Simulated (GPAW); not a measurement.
# How the form of the self-energy moves the gap of HfS2 (P-3m1)

How much does the gap of HfS2 (P-3m1) depend on the approximation to the self-energy?

Calculated with GPAW 26.7.0; PBE and many-body steps on it, plane waves.

**The experiments to reproduce.**

- Gap 1.96 eV: fundamental indirect gap, quoted from earlier experiment; bulk crystal (quoted in “Stress-Tuned Optical Transitions in Layered 1T-MX2 (M= Hf, Zr, Sn; X= S, Se) Crystals”, 2022, arxiv:2210.12074).

## Step 1: Starting point

The structure is trigonal, space group P-3m1 (No. 164). Conventional cell: a = 3.640 Å, b = 3.640 Å, c = 6.056 Å, α = 90.00°, β = 90.00°, γ = 120.00°. Nearest to Hf lie 6 S at 2.54 Å. S has 3 Hf at 2.54 Å nearest. Farther neighbours and most contacts between anions are not listed.

Structure file:

```
Hf S
1.0
     3.63966    0.00000    0.00000
    -1.81983    3.15204    0.00000
     0.00000    0.00000    6.05556
Hf S
1 2
Direct
  0.00000 0.00000 0.00000
  0.66667 0.33333 0.76395
  0.33333 0.66667 0.23605
```

The cell and positions are those that the Materials Project relaxed with its own functionals (PBE, PBE+U or r2SCAN), kept fixed. Spin-orbit coupling is left out unless a step names it.

## Step 2: Empty states on the mesh, 6×6×4 mesh, 167 bands

This step: GPAW 26.7.0; DFT, PBE, plane waves, PAW.

The sums over transitions need many empty states on a uniform mesh; this step solves for them.

run.py

```python
import json
import numpy as np
from gpaw.mpi import world
from gpaw import GPAW

calc = GPAW('gs.gpw').fixed_density(kpts={'size': (6, 6, 4), 'gamma': True},
    parallel={'domain': 1, 'band': 1},
    txt='nscf.txt')
calc.diagonalize_full_hamiltonian(nbands=167)
calc.write('full.gpw', mode='all')
res = {}
kpts = calc.get_ibz_k_points()
res['kpts'] = kpts
res['eigenvalues'] = [calc.get_eigenvalues(kpt=k) for k in range(len(kpts))]
res['n_electrons'] = calc.get_number_of_electrons()

if world.rank == 0:
    with open('result.json', 'w') as f:
        json.dump(res, f, default=lambda x: x.tolist())
```

Run with:

```
$ mpirun -n 4 gpaw python run.py
```

Numbers of over 12 decimals in the logs are rounded to 6 here.

Output:

```text
Diagonalizing LCAO Hamiltonian
Converting LCAO to pw mode
convergence criteria:
- Maximum integral of absolute [eigenst]ate change: 4e-08 eV^2 / valence electron
maximum number of iterations: 100

SCF iterations
|iter     |     time |      energy | eigst |  dens |
|iter:   1|  |             | +0.59 |       |
|iter:   2|  |             | -0.67 |       |
|iter:   3|  |             | -1.91 |       |
[...]
|iter:   9|  |             | -6.42 |       |
|iter:  10|  |             | -6.99 |       |
|iter:  11|  |             | -7.48c|       |
SCF steps: 11
  __  _  _
 | _ |_)|_||  |
 |__||  | ||/\| - 26.7.0

Input parameters:
  mode=PW(ecut=450.000000),
  convergence={'density': 1e-06, 'bands': -3},
  gpts=array([18, 18, 30]),
  kpts=MonkhorstPack(size=(6, 6, 4), gamma=True),
  maxiter=100,
  nbands=19,
  occupations=Occupations(name='fermi-dirac', width=0.001, fixmagmom=False),
  parallel={'domain': 1, 'band': 1},
  xc=XC(name='PBE')
Matrix size: 1521x1521
# Writing to full.gpw (mode='all')
  [... matrices ...]

timing:  # [seconds]
  Total: 18.844  # ━━━━━━━━━━━━━━━━━━━━━━━━━━━━━━━━━━━━━━━━━━━━━━━━━━━━━━━━━━
```

Wall time 23 s (4 MPI ranks of Arm Neoverse V2, shared host); peak memory 1.4 GiB.

Numbers from this step:

* gap: 1.225 eV
* k of the valence top: 0, 0, 0
* k of the conduction bottom: 0.5, 0.5, 0.5
* least direct gap: 1.978 eV
* k points computed: 24
* lowest point of the top converged band, above the valence top: 90.6622 eV

On this mesh the gap is 1.225 eV.

## Step 3: G0W0, Godby-Needs plasmon pole

Now the one-shot GW correction: screening in the RPA, then the self-energy of the levels asked for.

This step: G0W0 with a vertex from the rALDA kernel on PBE, plane waves, PAW.

run.py

```python
import json
import numpy as np
from gpaw.mpi import world
from gpaw.response.g0w0 import G0W0

gw = G0W0('full.gpw',
    filename='gw',
    kpts=[0, 4, 23],
    bands=(10, 14),
    ecut=100,
    nbands=157,
    integrate_gamma='WS',
    ppa=True,
    xc='rALDA',
    fxc_mode=None,
    fxc_modes=['GWP', 'GWS', 'GWG'],
    do_GW_too=True)
gw.calculate()
res = {mode: {k: v for k, v in r.items() if k != 'sigma_eskwn'}
       for mode, r in gw.all_results.items()}

if world.rank == 0:
    with open('result.json', 'w') as f:
        json.dump(res, f, default=lambda x: x.tolist())
```

Run with:

```
$ mpirun -n 4 gpaw python run.py
```

Output:

```text
Using integrator: PointIntegrator
FrequencyGridDescriptor(from 0.000+0.000j to 0.000+27.211j eV, 2 points)
Nonperiodic BCs:  [False False False]
Using integrator: PointIntegrator
FrequencyGridDescriptor(from 0.000+0.000j to 0.000+27.211j eV, 2 points)
Nonperiodic BCs:  [False False False]
  ___  _ _ _
 |   || | | |
 | | || | | |
 |__ ||_____|
 |___|

BZ k-points: Symmetries present (total): 12

  [... matrices ...]
144 k-points: 6 x 6 x 4 Monkhorst-Pack grid + [1/12,1/12,1/8]
24 k-points in the irreducible part of the Brillouin zone
       k-points in crystal coordinates                weights
   0:     0.00000000    0.00000000    0.00000000          1/144
   1:     0.00000000    0.00000000    0.25000000          2/144
   2:     0.00000000    0.00000000    0.50000000          1/144
   3:     0.16666667    0.00000000   -0.25000000          6/144
   4:     0.16666667    0.00000000    0.00000000          6/144
   5:     0.16666667    0.00000000    0.25000000          6/144
   6:     0.16666667    0.00000000    0.50000000          6/144
   7:     0.33333333   -0.16666667    0.00000000          6/144
   8:     0.33333333   -0.16666667    0.25000000         12/144
   9:     0.33333333   -0.16666667    0.50000000          6/144
          ...
  23:     0.50000000    0.50000000    0.50000000          3/144

Distributing spins, k-points and bands (1 x 3 x 4) over 4 processes
Number of blocks: 1

Quasi particle states:
k-points (IBZ indices): [0, 4, 23]
Band range: (10, 14)
  [... matrices ...]
Computational parameters:
Plane wave cut-off: 100 eV
Number of bands: 157
Coulomb cutoff: None
Broadening: 0.1 eV

fxc modes: GW, GWG, GWP, GWS
Kernel: rALDA
Using Godby-Needs plasmon-pole approximation:
  Fitting energy: i*E0, E0 = 1.000 Hartree
Summing all q:

Calculating screened Coulomb potential
No Coulomb truncation
FrequencyGridDescriptor(from 0.000+0.000j to 0.000+27.211j eV, 2 points)
Removing empty qpoint cache files...

Calculating chi0 body with:
    Ground state adapter containing:
    Number of spins: 1
    Number of kpoints: 144
    Number of irreducible kpoints: 24
    Number of completely occupied states: 12
    Number of partially occupied states: 12
    Occupied states memory: 1.77978515625 M / cpu

    Linear response parametrization:
    q_c: [1.3877787807814457e-17, 1.3877787807814457e-17, 0.0]
    Number of frequency points: 2
    Planewave cutoff: 100.0
    Number of bands: 157
    Number of planewaves: 147
    Broadening (eta): 1e-06
    comm.size: 4
    kncomm.size: 4
    blockcomm.size: 1

    Memory estimate of potentially large arrays:
        chi0_wGG: 0.659454 M / cpu
Integrating chi0 body.

Symmetries of q_c:
    Direct symmetries (Uq -> q): 12
    Indirect symmetries (TUq -> q): 0
In total 12 allowed symmetries.

  [... matrices ...]
24 groups of equivalent kpoints. 83.333333% reduction.

Integral kind: response function
Integrating chi0 head and wings.

Symmetries of q_c:
    Direct symmetries (Uq -> q): 12
    Indirect symmetries (TUq -> q): 0
In total 12 allowed symmetries.

  [... matrices ...]
24 groups of equivalent kpoints. 83.333333% reduction.

Integral kind: response function wings
Calculating rALDA kernel at 100.0 eV cutoff
q point 0 complete
q point 1 complete
q point 2 complete
q point 3 complete
q point 4 complete
q point 5 complete
[...]
q point 9 complete
q point 10 complete
q point 11 complete
[... the further q-points ...]

Results:
f:      Occupation numbers
eps:     KS-eigenvalues [eV]
vxc:     KS vxc [eV]
exx:     Exact exchange [eV]
sigma:   Self-energies [eV]
dsigma:  Self-energy derivatives
Z:       Renormalization factors
qp:      QP-energies [eV]

k-point 0 (0): (0.000, 0.000, 0.000)                GWP
band       f     eps     vxc     exx   sigma  dsigma       Z      qp
                                                                  GWP
  10   1.000   4.780 -16.050 -18.254   1.623  -0.295   0.772   4.332
  11   1.000   4.780 -16.050 -18.254   1.623  -0.295   0.772   4.332
  12   0.000   6.835 -15.916 -10.809  -4.373  -0.261   0.793   7.418
  13   0.000   6.835 -15.916 -10.808  -4.373  -0.261   0.793   7.418
                                                                  GWS
  10   1.000   4.780 -16.050 -18.254   1.928  -0.256   0.796   4.560
  11   1.000   4.780 -16.050 -18.254   1.928  -0.256   0.796   4.560
[...]
GWG
[...]
GW
[...]
k-point 1 (4): (0.167, 0.000, 0.000)                GWP
band       f     eps     vxc     exx   sigma  dsigma       Z      qp
                                                                  GWP
[...]
GWS
[...]
GWG
[...]
GW
[...]
k-point 2 (23): (0.500, 0.500, 0.500)                GWP
band       f     eps     vxc     exx   sigma  dsigma       Z      qp
                                                                  GWP
[...]
GWS
[...]
GWG
[...]
GW
[...]
11   1.000   3.915 -15.348 -18.154   2.088  -0.290   0.775   3.358
  12   0.000   6.005 -14.413 -10.078  -3.689  -0.248   0.801   6.523
  13   0.000   8.851 -18.103 -11.822  -5.102  -0.267   0.790   9.781
```

The job ended after 8.4 min (4 MPI ranks; peak memory 2.8 GiB; 34 min of CPU time).

Numbers from this step:

```
gap with the vertex in the polarisability    : 2.084 eV
gap with the vertex in the self-energy       : 2.299 eV
gap with the vertex in both                  : 2.214 eV
G0W0 gap on the points computed              : 2.182 eV
least direct G0W0 gap on the computed points : 3.075 eV
Z at the valence top                         : 0.7818
Z at the conduction bottom                   : 0.8012
starting gap on the mesh                     : 1.225 eV
k of the valence top                         : 0, 0, 0
k of the conduction bottom                   : 0.5, 0.5, 0.5
```

The gap on the mesh goes from 1.23 eV to 2.18 eV, a correction of +0.96 eV.

## Step 4: G0W0 with rALDA vertex

Edit run.py of step 3 so:

```diff
@@ -9,4 +9,4 @@
     bands=(10, 14),
-    ecut=100,
-    nbands=157,
+    ecut=60,
+    nbands=73,
     integrate_gamma='WS',
@@ -14,5 +14,3 @@
     xc='rALDA',
-    fxc_mode=None,
-    fxc_modes=['GWP', 'GWS', 'GWG'],
-    do_GW_too=True)
+    fxc_mode='GWG')
 gw.calculate()
```

Run with:

```
$ mpirun -n 4 gpaw python run.py
```

Output:

```text
Using integrator: PointIntegrator
FrequencyGridDescriptor(from 0.000+0.000j to 0.000+27.211j eV, 2 points)
Nonperiodic BCs:  [False False False]
Using integrator: PointIntegrator
FrequencyGridDescriptor(from 0.000+0.000j to 0.000+27.211j eV, 2 points)
Nonperiodic BCs:  [False False False]
  ___  _ _ _
 |   || | | |
 | | || | | |
 |__ ||_____|
 |___|

BZ k-points: Symmetries present (total): 12

  [... matrices ...]
144 k-points: 6 x 6 x 4 Monkhorst-Pack grid + [1/12,1/12,1/8]
24 k-points in the irreducible part of the Brillouin zone
       k-points in crystal coordinates                weights
   0:     0.00000000    0.00000000    0.00000000          1/144
   1:     0.00000000    0.00000000    0.25000000          2/144
   2:     0.00000000    0.00000000    0.50000000          1/144
[...]
9:     0.33333333   -0.16666667    0.50000000          6/144
          ...
  23:     0.50000000    0.50000000    0.50000000          3/144

Distributing spins, k-points and bands (1 x 3 x 4) over 4 processes
Number of blocks: 1

Quasi particle states:
k-points (IBZ indices): [0, 4, 23]
Band range: (10, 14)
  [... matrices ...]
Computational parameters:
Plane wave cut-off: 60 eV
Number of bands: 73
Coulomb cutoff: None
Broadening: 0.1 eV

fxc modes: GWG
Kernel: rALDA
Using Godby-Needs plasmon-pole approximation:
  Fitting energy: i*E0, E0 = 1.000 Hartree
Summing all q:

Calculating screened Coulomb potential
No Coulomb truncation
FrequencyGridDescriptor(from 0.000+0.000j to 0.000+27.211j eV, 2 points)
Removing empty qpoint cache files...

Calculating chi0 body with:
    Ground state adapter containing:
    Number of spins: 1
    Number of kpoints: 144
    Number of irreducible kpoints: 24
    Number of completely occupied states: 12
[...]
Number of planewaves: 67
    Broadening (eta): 1e-06
    comm.size: 4
    kncomm.size: 4
    blockcomm.size: 1

    Memory estimate of potentially large arrays:
        chi0_wGG: 0.136993 M / cpu
Integrating chi0 body.

Symmetries of q_c:
    Direct symmetries (Uq -> q): 12
    Indirect symmetries (TUq -> q): 0
In total 12 allowed symmetries.

  [... matrices ...]
24 groups of equivalent kpoints. 83.333333% reduction.

Integral kind: response function
Integrating chi0 head and wings.

Symmetries of q_c:
    Direct symmetries (Uq -> q): 12
    Indirect symmetries (TUq -> q): 0
In total 12 allowed symmetries.

  [... matrices ...]
24 groups of equivalent kpoints. 83.333333% reduction.

Integral kind: response function wings
Calculating rALDA kernel at 60.0 eV cutoff
q point 0 complete
q point 1 complete
q point 2 complete
[...]
q point 10 complete
q point 11 complete
[... the further q-points ...]

Results:
f:      Occupation numbers
eps:     KS-eigenvalues [eV]
vxc:     KS vxc [eV]
exx:     Exact exchange [eV]
sigma:   Self-energies [eV]
dsigma:  Self-energy derivatives
Z:       Renormalization factors
qp:      QP-energies [eV]

k-point 0 (0): (0.000, 0.000, 0.000)                GWG
band       f     eps     vxc     exx   sigma  dsigma       Z      qp
                                                                  GWG
  10   1.000   4.780 -16.050 -18.254   2.156  -0.260   0.794   4.742
  11   1.000   4.780 -16.050 -18.254   2.156  -0.260   0.794   4.742
  12   0.000   6.835 -15.916 -10.809  -3.818  -0.240   0.806   7.875
[...]
k-point 1 (4): (0.167, 0.000, 0.000)                GWG
band       f     eps     vxc     exx   sigma  dsigma       Z      qp
                                                                  GWG
[...]
k-point 2 (23): (0.500, 0.500, 0.500)                GWG
band       f     eps     vxc     exx   sigma  dsigma       Z      qp
                                                                  GWG
[...]
12   0.000   6.005 -14.413 -10.078  -3.252  -0.235   0.810   6.882
  13   0.000   8.851 -18.103 -11.822  -4.714  -0.256   0.796  10.098
```

It took 1.9 min on 4 MPI ranks; peak memory 1.8 GiB.

Numbers from this step:

```
quasiparticle gap on the points computed              : 2.140 eV
least direct quasiparticle gap on the computed points : 3.020 eV
Z at the valence top                                  : 0.7937
Z at the conduction bottom                            : 0.8095
starting gap on the mesh                              : 1.225 eV
k of the valence top                                  : 0, 0, 0
k of the conduction bottom                            : 0.5, 0.5, 0.5
```

Against G0W0 in GPAW (6×6×4 mesh, 157 bands, screening to 100 eV, Godby-Needs plasmon pole), the gap moves by −0.042 eV.

## Step 5: Side by side

Times are wall times on 4 MPI ranks of Arm Neoverse V2, shared host, good to a factor of about two.

| run | mesh | bands | screening cutoff (eV) | DFT gap (eV) | gap on the mesh (eV) | direct (eV) | time |
| --- | --- | --- | --- | --- | --- | --- | --- |
| G0W0, Godby-Needs plasmon pole | 6×6×4 | 157 | 100 | 1.225 | 2.182 | 3.075 | 8.4 min |
| G0W0 with rALDA vertex | 6×6×4 | 73 | 60 | 1.225 | 2.140 | 3.020 | 1.9 min |

## Step 6: What came out

| Property | Result |
| --- | --- |
| G0W0, Godby-Needs plasmon pole | 2.182 eV |
| G0W0 with rALDA vertex | 2.140 eV |
| known limits | not at the basis limit; no spin-orbit coupling |

In words: G0W0 with rALDA vertex: −0.042 eV against G0W0, Godby-Needs plasmon pole, at other bands or cutoff, so not like for like. With the rALDA kernel as a vertex the gap is 2.08 eV (in the polarisability), 2.30 eV (in the self-energy) and 2.21 eV (in both), against 2.18 eV without. Against experiment, by G0W0, Godby-Needs plasmon pole: the gap of 2.18 eV lies +0.22 eV from the measured 1.96 eV (indirect, quoted 2022). These are gaps on the mesh, at modest bands and cutoff. The calculation has static nuclei and no excitons; a measured gap holds zero-point and thermal motion, which mostly lowers it. Bands and cutoff are finite, so the gap is not at the basis limit. The miss can reach some tenths of an eV and take either sign; the mesh is an error of its own. These stock PAW sets were not made for GW; the filled d or f shell of Hf lies in the frozen core, which bears on start and correction. In the G0W0 runs levels were corrected at 3 k points alone, so a gap called «on the mesh» is the least over those, and an edge elsewhere would be missed. The many-body steps are scalar-relativistic: spin-orbit coupling is not in them.

[Paths, hosts, dates, memory and timing lines, banners, echoed tables and standing remarks are left out of the program output.]

[Logs are printed without paths, hosts, clocks, repeated set-up lines and the standing remarks that a program may print on its own settings, such as how far it seeks lower states.]

[Runs of the session that timed out or met a known fault of the program may be left out.]

[Hosts, paths, dates, database ids (printed as entryN), source tags and the programs' standing remarks are cut or masked in the printed files.]
